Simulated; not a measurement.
# Lu_Ga (0) in a 54-atom cell of GaN (F-43m), part 2 of 2

One charge state (0) of a substitutional impurity in GaN (F-43m), run in a cell of 54 host atoms with 1 Ga taken out and 1 Lu put in.

Plane-wave PAW DFT, r2SCAN; relaxation and single points of a defect supercell.

So far: Starting point; Geometry, r2SCAN.

### 3. Single point on the relaxed structure

Level of this step: plane-wave PAW DFT, r2SCAN; single point of a neutral defect supercell on the structure relaxed with r2SCAN; PAW set soft_1.

This run also reports how far each state near the gap is spread.

The input, q0.point/input.yaml:

```yaml
crystal:
  checkpoint: "../q0.relax.run"
  host: checkpoint
basis:
  ecutwfc: 500
  xc_grid: 2
hamiltonian:
  xc: r2scan
  pseudopotentials: { kind: paw, paw: { folder: soft_1 } }
kpoints:
  mp_grid: { grid: [2, 2, 2], shift: [0.5, 0.5, 0.5] }
scf:
  occupations: { method: fixed }
  max_iter: 100
output:
  forces: true
  eigenvalues: true
  charged_corrections:
    epsilon: 6.0
    static_epsilon: 10.56
    defect_position: [0.333333, 0.666667, 0.666667]
  eigenstates: { localisation: true }
  populations: true
  band_densities: [{ bands: [v1, v1] }, { bands: [c1, c1] }]
  write_density: true
  write_potential: true
  volumetric_format: npy
checkpoint:
  read: "../q0.relax.run"
  write: "../q0.point.run"
  compress: false
  write_wavefunctions: false
  write_every: 100000
```

Run with:

```sh
$ dft run input.yaml --threads 8 --pin off --max-ram 15073MiB --backend cpu --events-out ev --progress --plain --runs-dir out
```

Numbers of over 12 decimals in the logs are rounded to 6 here.

Log:

```text
[...]
Warning: the atoms were moved onto the symmetric positions of the space group found under crystal.symmetry.tolerance 1.0e-5 (fractional; [...]
Warning: at least one further symmetry operation maps every atom of the structure, as the run holds it, onto an atom to within 2.44e-5 (fractional), and is not used: no operation is sought that the atoms, as the run holds them, miss by more than 2.00e-5, [...]
Warning: checkpoint.read: the run can stay near the saved state's solution: 49 site(s) moved relative to the saved geometry (max |Δs| = 5.066e-6 fractional); [...]
crystal.checkpoint: the structure is that of <dir>, a `relax` run, at its step 5: its result, under r2scan at a charge of 0 e; 54 atoms read, 0 with a starting moment; crystal.structure_sha256 for this input is
Lu: projections on atomic orbitals take those of the free atom [Kr 4d10] 4f14 5s2 5p6 5d1 6s2, of charge +0.00 (hamiltonian.pseudopotentials.projection_atoms); the dataset's partial waves leave at most 4.6e-5 of an orbital's norm unspanned inside its sphere
[...]
Crystal: 54 atoms, lattice volume = 614.353 Å³
Basis set: ecut = 500 eV, 15593 PW (Γ), exchange–correlation on 144×144×144 points (8 copies of the dense FFT grid, shifted against one another)
Bands: 303, of which v1, the nominal top of the filled ones, is band 249 counted from 1 (248 counted from 0)
Symmetry: 2 space group operations
[...]
k-points: 3 of 8 (time reversal used)
[...]
SCF iter   1: F=—  HF=-123717.276824 eV  |F-HF|=—  |Δ(HF+E_count)|=         —  Δρ=1.92e-6  dr2=2.43e-8  dr2_τ=4.30e-7  ethr=5.23e-8  ⟨swp⟩=5.3  Hψ=6515  notcnv=0  defer=156
eigensolver tolerance schedule: the retry pair's looser diagonalisation over-reported the residual by 10720.85 of it (diagonalisation noise at 0.22 of the residual, at the tolerance the schedule requests for it); [...]
[...]
SCF iter   2: F=—  HF=-123717.276740 eV  |F-HF|=—  |Δ(HF+E_count)|=   8.34e-5  Δρ=1.22e-6  dr2=1.13e-8  dr2_τ=1.05e-9  ethr=4.88e-12  ⟨swp⟩=16.3  Hψ=10360  notcnv=0
SCF iter   3: F=-123717.276740 eV  HF=-123717.276740 eV  |F-HF|=1.99e-9  |Δ(HF+E_count)|=   1.37e-9  Δρ=7.42e-7  dr2=4.62e-9  dr2_τ=1.09e-10  ethr=2.28e-12  ⟨swp⟩=7.0  Hψ=6253  notcnv=0
SCF 1 converged in 3 iterations: F = -123717.276740 eV  dr2 = 4.62e-9
[...]
SCF converged after 3 iterations
Free energy (F): -123717.276740 eV
[...]
Internal energy: -123717.276740 eV  (E = F + TS)
E sigma→0 (E₀):  -123717.276740 eV
Fermi energy:    9.697039 eV
[...]
--- Forces (eV/Å), atoms counted from 1 ---
  atom   1  Ga    -0.00004300    -0.00004629    -0.00004629
  atom   2  N      0.00005858     0.00006276     0.00006276
  [... 10 atoms left out ...]
  atom  13  Ga     0.00023116    -0.00039905    -0.00058537
  [... 4 atoms left out ...]
  atom  18  N     -0.00008759    -0.00019946    -0.00019946
  [... 6 atoms left out ...]
  atom  25  Ga    -0.00018789     0.00038309    -0.00037566
  [... 4 atoms left out ...]
  atom  30  N      0.00017311     0.00046270    -0.00009444
  atom  31  Ga     0.00047355     0.00044066     0.00079560
  [... 2 atoms left out ...]
  atom  34  N      0.00017311    -0.00009444     0.00046270
  atom  35  Lu    -0.00141922    -0.00072322    -0.00072322
  atom  36  N      0.00122408     0.00100883     0.00100883
  [... 10 atoms left out ...]
  atom  47  Ga    -0.00066870     0.00050563     0.00022159
  [... 5 atoms left out ...]
  atom  53  Ga     0.00046663     0.00018805     0.00018805
  [... 1 atom left out ...]
  max |Σ_I F_I| component: 1.79e-3 eV/Å
--- Band table (eV) ---
[...]
[... further k-points left out ...]
--- Löwdin populations: 54 sites ---
  site symbol       q [e]
     0     Ga     12.1651
     1      N      5.8054
  [... 10 atoms left out ...]
    12     Ga     12.1708
  [... 4 atoms left out ...]
    17      N      5.7910
  [... 6 atoms left out ...]
    24     Ga     12.1708
  [... 4 atoms left out ...]
    29      N      5.7910
    30     Ga     12.1706
  [... 2 atoms left out ...]
    33      N      5.7910
    34     Lu     24.1382
    35      N      5.7914
  [... 10 atoms left out ...]
    46     Ga     12.1708
  [... 5 atoms left out ...]
    52     Ga     12.1706
  [... 1 atom left out ...]
  spilling = 0.001645 (of n_electrons = 498.000000)
--- Band densities, each state counted as filled ---
  window                                       electrons  max residual (eV)  cut levels
  bands: [v1, v1]                               2.000000             1.7e-9           1
  bands: [c1, c1]                               2.000000             2.4e-4           0
```

It took 19 s on 8 threads of INTEL XEON PLATINUM 8581C at 2.10GHz (Emerald Rapids), shared host; peak memory 3.8 GiB.

The column dr2 measures how far the density is from self-consistency, as an energy; F and HF (Harris–Foulkes) agree once it is small.

States next to the filling edge at the first k-point, on the run's own zero (eigenstates.tsv). The participation number counts the atoms that a state is spread over, of 54; bands count from 0.

```tsv
spin	band	energy (eV)	occupation	participation	largest share on	share
both	243	9.126	2.00	24.8	N18	0.10
both	244	9.206	2.00	9.0	N36	0.29
both	245	9.352	2.00	21.7	N30	0.11
both	246	9.352	2.00	21.7	N18	0.14
both	247	9.697	2.00	35.2	N2	0.04
both	248	9.697	2.00	35.2	N24	0.04
both	249	12.682	0.00	52.8	N10	0.02
both	250	14.232	0.00	44.5	Lu35	0.06
both	251	14.387	0.00	46.0	Lu35	0.06
both	252	14.387	0.00	46.0	Lu35	0.06
both	253	14.501	0.00	50.5	N10	0.03
```

Under r2SCAN at the first k-point of a 2×2×2 shifted mesh, the highest filled state is spread over 35 of 54 atoms, and the lowest empty one, 2.99 eV above it, is spread over 53 of 54 atoms.

Valence electrons by atom (Löwdin), nearest atoms first, with the excess over far atoms of the same element, which can also hold differences between inequivalent host sites (the log counts sites from 0):

```tsv
atom	distance from the centre (Å)	electrons	excess
Lu35	0.00	24.138	-
N30	2.11	5.791	-0.017
N36	2.11	5.791	-0.016
N18	2.11	5.791	-0.017
N34	2.12	5.791	-0.017
Ga25	3.21	12.171	0.009
Ga31	3.21	12.171	0.008
Ga47	3.21	12.171	0.009
```

Smooth density of the highest filled band in the ac plane at fractional y = 0.667, through the centre, with atoms of Ga and Lu within 0.45 Å of it.

Ten steps, logarithmic in the rise over the least value, from '0' (0.00 × 1e-2 Å⁻³) to '9' (3.62 × 1e-2 Å⁻³), each cell a mean:
```
763112213652123214763023214
232100000111000001232100002
554310111222200012455320024
666542222344421012577642124
567875455334542101468874213
246887578533454211246876311
303677569732343225312566445
841356659976433226740244347
762024446998632103652012214
232101124557642101222100011
344310024666431002344320002
466642013678742001466642002
357864201478864100257864100
036776321146775322135775311
202566435303566436402565335
730244337842455437841234326
652012114762234314873112103
121000011332112101343200000
344310012454310003565421001
456542002467642013678752101
357764200357874201478875311
135776311036886421146887422
302566434303676435303677546
851234336741355437841356448
```
Columns run along a (9.5 Å), rows up along c (9.5 Å). Atoms in or near the plane, at fractional coordinates: Ga at (0.00, 0.00), Ga at (0.00, 0.33), Ga at (0.00, 0.67), Ga at (0.33, 0.00), Ga at (0.33, 0.33), Lu at (0.33, 0.67), Ga at (0.67, 0.00), Ga at (0.67, 0.33), Ga at (0.67, 0.67).

Smooth density of the lowest empty band in the ac plane at fractional y = 0.667, through the centre, with atoms of Ga and Lu within 0.45 Å of it.

Ten even steps from '_' (-1.49 × 1e-2 Å⁻³) to '@' (1.40 × 1e-2 Å⁻³), each cell a mean:
```
--++##**********++--++**++++++++**++--++****++++++++++
++****##************++++**++++++**************++++++++
++++++************++++++++++++++++++++++++++++++++++++
++++++++++******++++++++++++++++++++++++++++++++++++++
++******++++++++++++++******++++++++++++####++++++++++
++++****++++++++++++++++****++++****++++**##**++++****
++++++++++++++******++++++++++++++++++++++++++++++++++
..++**++++++++**%%@@**++++++++++++--..++++++++++++++::
--++##******++++**%%##++++++******++--==******++****++
******####******++++++++++****************************
++++++**********++++++++++++********++++++++********++
++++**++++********++++++++++********++++**++++++****++
++**%%##++++**##**++++****++++**##**++++##%%**++******
++++##%%##++**####**++******++**####**++**%%##++++**##
**++++****++++**++++++++****++++**++**++++****++++**++
__++**++++++++**--..++++++++++++++--..++**++++++++**::
::++##****++****++::++**++++++++++++--==******++****++
******************++++++**++++++++++++++**************
++++++++********++++++++++++++++++++++++++++**********
++++**++++++****++++++++++++++++++++++++++++++******++
++**%%%%**++******++++####++++****++++++**##++++******
++++##%%##++++****++++**##**++++****++++**##**++++****
**++++++**++++**++++++++++++++++**++++++++++++++++++++
..++**++++++++**--..++++++++++++++::__++**++++++++++::
```
Columns run along a (9.5 Å), rows up along c (9.5 Å). Atoms in or near the plane, at fractional coordinates: Ga at (0.00, 0.00), Ga at (0.00, 0.33), Ga at (0.00, 0.67), Ga at (0.33, 0.00), Ga at (0.33, 0.33), Lu at (0.33, 0.67), Ga at (0.67, 0.00), Ga at (0.67, 0.33), Ga at (0.67, 0.67).

Valence density in the ac plane at fractional y = 0.667, through the centre, with atoms of Ga and Lu within 0.45 Å of it. It is the smooth field of the valence electrons, not physical close to the nuclei.

Ten steps, logarithmic in the rise over the least value, from '_' (0 e/Å³) to '@' (39 e/Å³), each cell a mean:
```
%%**--________::++%%##--..______::**%%##--..______::**
----::__________..----::..________..----::..________..
......____________........__________........__________
....::..____________..::....________....::..__________
..::::::..____..____..::::::..______..::::::....______
....::::....::--==::..::::::......::....::::::....::::
++::........--**%%##==........::==**++::..::::..::==**
@@**::..__..::**@@@@##==..__....==%%@@**::........++@@
%%**--______..==##@@%%++::______::++%%##--..______::**
----::________..--++**==::________..----::..________..
........__________..::::..__________........__________
....::..____________......__________....::....________
..::::::....______....::::..________..::::::....______
....::::::............::::::............::::::......::
++::..::::..::==**==::..::::..::==**++::..::::..::==**
@@**::........==%%@@**::........==%%@@**::........==@@
%%##--..______::**@@##--..______::**@@##--..______::**
----::..________..====::..________..====::..________..
........__________........__________........__________
....::....________....::....________....::....________
..::::::....______..::::::....______..::::::....______
....::::::....::::....::::::......::....::::::....::::
++::..::::..::==**++::..::::..::==**++::..::::..::==##
@@**::........==%%@@**::........==@@@@**::........++@@
```
Columns run along a (9.5 Å), rows up along c (9.5 Å). Atoms in or near the plane, at fractional coordinates: Ga at (0.00, 0.00), Ga at (0.00, 0.33), Ga at (0.00, 0.67), Ga at (0.33, 0.00), Ga at (0.33, 0.33), Lu at (0.33, 0.67), Ga at (0.67, 0.00), Ga at (0.67, 0.33), Ga at (0.67, 0.67).

From the caveats of place-levels on the r2SCAN run of this state at a 2×2×2 shifted mesh, each cut to its opening words:

- charge 0: its alignment with the host at atomic sites is doubtful: the mean over the far sites moves by +0.0933 eV from their farther parts to their nearer, more than [...]

### 4. What came out

| Property | Result |
| --- | --- |
| charge | 0 |
| total moment | none, the run has no spin polarisation |
| energy gained in the first finished relaxation of this state as set up | 2.73 eV, from the randomly displaced start |
| largest displacement from the ideal sites | 0.17 Å |
| neighbours of Lu35 | N 2.11, N 2.11, N 2.11, N 2.11, Ga 3.21, Ga 3.21, Ga 3.21, Ga 3.21, Ga 3.21, Ga 3.21, Ga 3.21, Ga 3.21, Ga 3.21, Ga 3.21 Å |
| move of Lu35 off its site | 0.00 Å |
| highest filled state at the first k-point | spread over 35 of 54 atoms |
| lowest empty state at the first k-point | 2.99 eV above it, spread over 53 of 54 atoms |

**Reading.** At charge 0 the cell relaxes by 2.73 eV from its start (a figure that depends in part on that start) in its first finished relaxation; after the last one (r2SCAN) atoms stand up to 0.17 Å from the ideal sites; at the first k-point the highest filled state is spread over 35 of 54 atoms and the lowest empty one lies 2.99 eV above it. place-levels (r2SCAN) holds charge 0 at 0 μB, and puts (+1/0) at -0.01 eV (with band filling) and (0/−1) at 2.20 eV (with band filling) above the valence top, with a gap of 2.17 eV. The energy fell by 2.730 eV from the randomly displaced start; against the sites as typed, N18 ends farthest off, by 0.17 Å, once the mean shift is taken out. Keep in mind: r2SCAN makes the gap too small and tends to spread out bound carriers; spin–orbit coupling, which can matter with heavy atoms, is left out.

[Logs are printed without paths, hosts, clocks, repeated set-up lines and the standing remarks that a program may print on its own settings, such as how far it seeks lower states.]

[Hosts, paths, dates, database ids (printed as entryN), source tags and the programs' standing remarks are cut or masked in the printed files.]

[A defect's name tells the site on which it was built; relaxed atoms can leave that site.]

[For some hosts the program warned that the k-mesh of the response run may be too coarse for force constants and the static dielectric constant; such warnings are not shown here.]
